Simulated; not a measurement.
# Bi_Al in AlN (P6_3mc), charge +1, part 2 of 3

Aim: the structure, spin and electronic states of Bi_Al in AlN (P6_3mc) with charge +1. The model is a cell of 72 host atoms with 1 Al taken out and 1 Bi put in.

Plane-wave PAW DFT, r2SCAN; relaxation and single points of a defect supercell at fixed charge in a uniform background.

So far: Starting point; Relaxing the atoms, r2SCAN.

## Step 3: Levels and charges at this geometry

Level of this step: plane-wave PAW DFT, r2SCAN; single point of a charged defect supercell on the structure relaxed with r2SCAN.

Defect states can disperse in a cell of this size, so the energy is taken again at a 2×2×2 shifted mesh, on the relaxed structure. This run also reports how far each state near the gap is spread, and the spin density at the nuclei.

The sampling is now a 2×2×2 shifted mesh.

Contents of qp1_M1.point/input.yaml:

```yaml
crystal:
  checkpoint: "../qp1_M1.relax.run"
  host: checkpoint
total_charge: 1
basis:
  ecutwfc: 500
  xc_grid: 2
hamiltonian:
  xc: r2scan
kpoints:
  mp_grid: { grid: [2, 2, 2], shift: [0.5, 0.5, 0.5] }
magnetization:
  spin_polarized: true
  initial_magnetization: 1
  spin_locking: { lock_magnetization: hard }
scf:
  occupations: { method: fermi_dirac, width: 0.01 }
  max_iter: 100
output:
  forces: true
  eigenvalues: true
  charged_corrections:
    epsilon: [4.48, 4.48, 4.71]
    static_epsilon: [8.13, 8.13, 9.66]
    defect_position: [0.444444, 0.555556, 0.499602]
  eigenstates: { localisation: true }
  populations: true
  efg: {}
  band_densities: [{ bands: [v1, v1] }, { bands: [c1, c1] }]
  write_density: true
  write_potential: true
  volumetric_format: npy
  elf: true
checkpoint:
  read: "../qp1_M1.relax.run"
  write: "../qp1_M1.point.run"
  compress: false
  write_wavefunctions: false
  write_every: 100000
```

Command:

```
> dft run input.yaml --threads 4 --pin off --max-ram 7536MiB --backend cpu --events-out ev --progress --plain --runs-dir out
```

Numbers of over 12 decimals in the logs are rounded to 6 here.

Log:

```text
[...]
crystal.checkpoint: the structure is that of <dir>, a `relax` run, at its step 7: its result, under r2scan at a charge of 1 e; 72 atoms read, 0 with a starting moment; crystal.structure_sha256 for this input is
Bi: output.efg is read without spin–orbit coupling, which moves field gradients at and beside such atoms by some per cent and up to a factor of two; PAW files take it under magnetization.noncollinear and magnetization.spin_orbit
[...]
Crystal: 72 atoms, lattice volume = 749.039 Å³
Basis set: ecut = 500 eV, 18913 PW (Γ), exchange–correlation on 144×144×150 points (8 copies of the dense FFT grid, shifted against one another)
Bands: 222, of which v1, the nominal top of the filled ones, is band 150 counted from 1 (149 counted from 0)
Symmetry: 1 space group operations
[...]
k-points: 4 of 8 (time reversal used)
[...]
Stability of the state it starts from, as read at its close in the collinear treatment: not read, because the mixer in use, unlike msr1, does not test its closes by its own steps (another_mixer); its run was given moments
Starting moments: Σ|m| = 1 μB on 72 of 72 sites; this step starts from the density that it was given
[...]
SCF iter   9: F=-45297.862641 eV  HF=-45297.862641 eV  |F-HF|=9.09e-10  |Δ(HF+E_count)|=   5.16e-8  Δρ=8.34e-7 (↑8.34e-7 ↓8.18e-7)  dr2=1.56e-8  dr2_τ=1.44e-10  dr2_m=2.33e-10  M=1.000 μB ∫|m|=1.244 μB  ethr=3.34e-11  ⟨swp⟩=13.9  Hψ=11635  notcnv=0
SCF 1 converged in 9 iterations: F = -45297.862641 eV  dr2 = 1.56e-8
[...]
this state was not tested for a lower state beside it, because the mixer in use, unlike msr1, does not test its closes by its own steps (another_mixer; see scf.mixing.algorithm and scf.lower_state_search)
SCF converged after 9 iterations
Magnetization: 1.0000 μB (150.0000 up, 149.0000 down)
Absolute magnetization: 1.2417 μB (∫|ρ↑−ρ↓|, with the PAW one-centre terms)
[...]
Per-site moments (μB) at R_I (Å): [(7.68848429432292e-5, 0.774452), (-0.000236445, 0.763449), (-0.00112448, 0.775914), [... 69 left out ...]
Free energy (F): -45297.862641 eV
[...]
Internal energy: -45297.862641 eV  (E = F + TS)
E sigma→0 (E₀):  -45297.862641 eV
Fermi energy:    9.563410 (↑ 10.669832, ↓ 8.519862) eV
[...]
--- Forces (eV/Å), atoms counted from 1 ---
  atom   1  Al     0.01962028    -0.02031643    -0.02151664
  atom   2  Al    -0.08502492     0.00344475    -0.04785694
  [... 8 atoms left out ...]
  atom  11  N      0.06758444     0.06226084     0.01075519
  [... 14 atoms left out ...]
  atom  26  Al    -0.01974843     0.00388721    -0.02259470
  [... 7 atoms left out ...]
  atom  34  Bi    -0.01643163     0.01355898    -0.02800914
  atom  35  N      0.04053104    -0.02293621     0.04336234
  atom  36  N     -0.04534239     0.02305345     0.02278921
  [... 3 atoms left out ...]
  atom  40  N     -0.02303691     0.01910733     0.02830189
  [... 1 atom left out ...]
  atom  42  Al    -0.01667107     0.00725908    -0.02938852
  atom  43  N     -0.01771600    -0.09206832     0.02140496
  [... 14 atoms left out ...]
  atom  58  Al    -0.01578397     0.01501903    -0.02196650
  [... 7 atoms left out ...]
  atom  66  Al    -0.04741303     0.06849620    -0.04926566
  [... 6 atoms left out ...]
  max |Σ_I F_I| component: 4.60e-2 eV/Å
--- PAW observables at the nuclei: V_zz in 10²¹ V/m², potentials from the cell's mean, atoms counted from 1 ---
  [... 20 lines on atoms farther from the defect left out ...]
  atom  11  N  V_zz =    +3.994422   η = 0.0100   by run symmetry: allowed
            electrostatic potential = -516.812018 V   contact ρ = 1410.984092 e/Å³   contact ρ_s (e/Å³): all electrons +0.743613, valence +0.965840
  [... 28 lines on atoms farther from the defect left out ...]
  atom  26  Al V_zz =    -1.063227   η = 0.2368   by run symmetry: allowed
[...]
atom  34  Bi V_zz =   +10.354050   η = 0.0430   by run symmetry: allowed
[...]
atom  35  N  V_zz =    +3.997350   η = 0.0155   by run symmetry: allowed
[...]
atom  36  N  V_zz =    +0.241085   η = 0.1970   by run symmetry: allowed
[...]
atom  40  N  V_zz =    +3.398879   η = 0.0113   by run symmetry: allowed
[...]
atom  42  Al V_zz =    -1.045840   η = 0.2209   by run symmetry: allowed
[...]
atom  43  N  V_zz =    +3.995032   η = 0.0103   by run symmetry: allowed
[...]
atom  58  Al V_zz =    -1.064937   η = 0.2375   by run symmetry: allowed
[...]
atom  66  Al V_zz =    -1.066685   η = 0.2564   by run symmetry: allowed
[...]
F Makov-Payne    = n/a  (the rows are of the electrons' constant alone; dft place-levels tells what screens the charge)
[...]
--- Band table (eV; the first three rows and the last of 8) ---
[...]
[... further k-points left out ...]
--- Löwdin populations: 72 sites ---
  site symbol       q [e]    m [muB]
     0     Al      1.8346     0.0003
     1     Al      1.8547    -0.0023
  [... 8 atoms left out ...]
    10      N      5.9895     0.2061
  [... 14 atoms left out ...]
    25     Al      1.8539    -0.0023
  [... 7 atoms left out ...]
    33     Bi     13.5075     0.1052
    34      N      5.9910     0.1901
    35      N      6.0722    -0.0043
  [... 3 atoms left out ...]
    39      N      5.9969     0.2357
  [... 1 atom left out ...]
    41     Al      1.8550    -0.0027
    42      N      5.9894     0.2073
  [... 14 atoms left out ...]
    57     Al      1.8540    -0.0023
  [... 7 atoms left out ...]
    65     Al      1.8548    -0.0023
  [... 6 atoms left out ...]
  spilling = 0.008517 (of n_electrons = 299.000000)
--- Band densities, each state counted as filled ---
  window                                       electrons  max residual (eV)  cut levels
  bands: [v1, v1]                    1.000000 + 1.000000             1.7e-4           0
  bands: [c1, c1]                    1.000000 + 1.000000             1.6e-4           0
```

The job ended after 3.6 min (4 threads of Arm Neoverse V1, shared host; peak memory 4.7 GiB; 13 min of CPU time).

Under r2SCAN at a 2×2×2 shifted mesh the largest force component on this structure is 0.09 eV/Å.

From eigenstates.tsv, first k-point; energies on the run's zero. The participation number counts the atoms that a state is spread over, of 72; bands count from 0.

| spin | band | energy (eV) | occupation | participation | largest share on | share |
| --- | --- | --- | --- | --- | --- | --- |
| down | 143 | 6.738 | 1.00 | 41.7 | N7 | 0.05 |
| down | 144 | 6.763 | 1.00 | 40.6 | N68 | 0.05 |
| down | 145 | 6.932 | 1.00 | 43.8 | N31 | 0.04 |
| down | 146 | 6.960 | 1.00 | 38.5 | N60 | 0.05 |
| down | 147 | 6.966 | 1.00 | 39.5 | N4 | 0.05 |
| down | 148 | 7.088 | 1.00 | 45.2 | N15 | 0.03 |
| down | 149 | 10.059 | 0.00 | 7.4 | Bi34 | 0.19 |
| down | 150 | 12.437 | 0.00 | 12.7 | Bi34 | 0.22 |
| down | 151 | 12.569 | 0.00 | 11.2 | Bi34 | 0.24 |
| down | 152 | 13.037 | 0.00 | 17.0 | Bi34 | 0.19 |
| down | 153 | 13.357 | 0.00 | 65.1 | Al18 | 0.03 |
| up | 144 | 6.739 | 1.00 | 39.4 | N68 | 0.05 |
| up | 145 | 6.908 | 1.00 | 41.7 | N63 | 0.04 |
| up | 146 | 6.924 | 1.00 | 39.9 | N4 | 0.05 |
| up | 147 | 6.952 | 1.00 | 37.9 | N63 | 0.05 |
| up | 148 | 7.064 | 1.00 | 43.4 | N24 | 0.04 |
| up | 149 | 9.204 | 1.00 | 7.2 | Bi34 | 0.19 |
| up | 150 | 12.188 | 0.00 | 10.6 | Bi34 | 0.25 |
| up | 151 | 12.313 | 0.00 | 9.3 | Bi34 | 0.28 |
| up | 152 | 12.839 | 0.00 | 11.0 | Bi34 | 0.25 |
| up | 153 | 13.345 | 0.00 | 64.8 | Al18 | 0.03 |
| up | 154 | 13.419 | 0.00 | 59.7 | Bi34 | 0.04 |

Under r2SCAN at the first k-point of a 2×2×2 shifted mesh, the highest filled state is spin up, spread over 7 of 72 atoms, and the lowest empty one, 0.85 eV above it, is spin down, spread over 7 of 72 atoms.

Valence electrons by atom (Löwdin), nearest atoms first, with the excess over far atoms of the same element, which can also hold differences between inequivalent host sites (the log counts sites from 0):

| atom | distance from the centre (Å) | electrons | excess |
| --- | --- | --- | --- |
| Bi34 | 0.02 | 13.507 | - |
| N35 | 2.13 | 5.991 | -0.089 |
| N43 | 2.16 | 5.989 | -0.091 |
| N11 | 2.16 | 5.989 | -0.091 |
| N40 | 2.23 | 5.997 | -0.083 |
| N36 | 3.04 | 6.072 | -0.008 |
| Al58 | 3.16 | 1.854 | 0.018 |
| Al26 | 3.16 | 1.854 | 0.018 |

The largest moments in the atoms' spheres: N40 0.19, N43 0.16, N11 0.16, N35 0.15, Bi34 0.08, N27 0.01 μB.

Contact couplings A = (2/3) μ0 ge μB gN μN ρs / (2S h), for each element's most abundant magnetic isotope:

| atom | isotope | distance from the centre (Å) | contact spin density (e/Å³) | A (MHz) |
| --- | --- | --- | --- | --- |
| Bi34 | 209Bi | 0.02 | 170 | 18452.0 |
| N40 | 14N | 2.23 | 0.871 | 41.7 |
| N43 | 14N | 2.16 | 0.746 | 35.7 |
| N11 | 14N | 2.16 | 0.744 | 35.6 |
| N35 | 14N | 2.13 | 0.718 | 34.4 |
| Al37 | 27Al | 3.18 | -0.0518 | -8.9 |
| Al13 | 27Al | 3.19 | -0.0514 | -8.9 |
| Al45 | 27Al | 3.19 | -0.0514 | -8.9 |
| Al42 | 27Al | 3.17 | -0.0368 | -6.4 |
| Al10 | 27Al | 3.17 | -0.0366 | -6.3 |

Spin density in the ac plane at fractional y = 0.556, through the centre, with atoms of Al and N and Bi within 0.45 Å of it.

Ten even steps from '0' (-0.04 e/Å³) to '9' (0.36 e/Å³), each cell a mean:
```
11111111111111111111111111
11111111111111111111111111
11111111111111111111111111
11111111111111111111111111
11111111111321111111111111
11111110012641101111111111
11000110012751101110001111
11000110013972101110011111
11101110001211001110011111
11111111111011111111111111
11111001121012110011111111
11111000111001100001111111
11110010011011101100111111
11110011001211011100111111
11110011001111011001111111
11111001001111010001111111
11111111111111111111111111
11111111110001111111111111
11111111110000111111111111
11111111110001111111111111
11111111110001111111111111
11111111111001111111111111
11111111111111111111111111
11111111111111111111111111
```
Columns run along a (9.3 Å), rows up along c (10.0 Å). Atoms in or near the plane, at fractional coordinates: Al at (0.10, 0.50), N at (0.11, 0.19), Al at (0.11, 0.00), N at (0.11, 0.69), Bi at (0.44, 0.50), N at (0.44, 0.19), Al at (0.44, 0.00), N at (0.44, 0.72), Al at (0.78, 0.50), N at (0.78, 0.19), Al at (0.78, 0.00), N at (0.78, 0.69).

Valence density in the ac plane at fractional y = 0.556, through the centre, with atoms of Al and N and Bi within 0.45 Å of it. It is the smooth field of the valence electrons, not physical close to the nuclei.

Ten steps, logarithmic in the rise over the least value, from '0' (0.1 e/Å³) to '9' (7.4 e/Å³), each cell a mean:
```
32001344331002344321012344
32112334331012334321012344
21111222221111222211012233
11011111112221111111011121
12222211134554211122322111
34565321246776421245654211
46787432357886422357875322
46887521246775311357875312
35676310124553211246764211
23444210134554210134443100
11122111257887421112211111
21001222369998532210001233
32001333368997533321002344
32112333346775333321112344
21111222223332222221012233
11001111111111111110001121
12222111122332111122222111
34554321235664311245554211
46787422357876422357875322
46887421257886421357876322
35776321235665311246764211
23444210123443100134443100
12222111111111111112221111
21001233320001233220002232
```
Columns run along a (9.3 Å), rows up along c (10.0 Å). Atoms in or near the plane, at fractional coordinates: Al at (0.10, 0.50), N at (0.11, 0.19), Al at (0.11, 0.00), N at (0.11, 0.69), Bi at (0.44, 0.50), N at (0.44, 0.19), Al at (0.44, 0.00), N at (0.44, 0.72), Al at (0.78, 0.50), N at (0.78, 0.19), Al at (0.78, 0.00), N at (0.78, 0.69).

Electrostatic potential energy in the ac plane at fractional y = 0.556, through the centre, with atoms of Al and N and Bi within 0.45 Å of it. With pseudopotentials it is smooth inside the atoms' cores, unlike the true potential.

Ten even steps from '0' (-52 eV) to '9' (11 eV), each cell a mean:
```
87887899987887899977877999
98777999997778999987778999
99999999999999999999999999
99999999999999999999999999
99999988999889988999999988
99879988896237988898789888
97215988984006988983138888
96104999997348999972028999
98657999999889999996479999
98888999987567999998889999
87777899861003799987777999
77887799840000699977987899
87887899850001799977877899
97777999974236899987778999
99999999998888999999999999
99999999999999999999999999
99999999999999999999999988
99889988898779988898789888
96215988895126988884138888
95004999994016999982027999
98558999998568999997469999
99888999998889999998889999
87777899987777899987777999
87887799977887899978987899
```
Columns run along a (9.3 Å; values clipped at the 3rd and 97th percentile), rows up along c (10.0 Å). Atoms in or near the plane, at fractional coordinates: Al at (0.10, 0.50), N at (0.11, 0.19), Al at (0.11, 0.00), N at (0.11, 0.69), Bi at (0.44, 0.50), N at (0.44, 0.19), Al at (0.44, 0.00), N at (0.44, 0.72), Al at (0.78, 0.50), N at (0.78, 0.19), Al at (0.78, 0.00), N at (0.78, 0.69).

[end of part 2 of 3]

[Logs are printed without paths, hosts, clocks, repeated set-up lines and the standing remarks that a program may print on its own settings, such as how far it seeks lower states.]

[Hosts, paths, dates, database ids (printed as entryN), source tags and the programs' standing remarks are cut or masked in the printed files.]

[A defect's name tells the site on which it was built; relaxed atoms can leave that site.]

[For some hosts the program warned that the k-mesh of the response run may be too coarse for force constants and the static dielectric constant; such warnings are not shown here.]
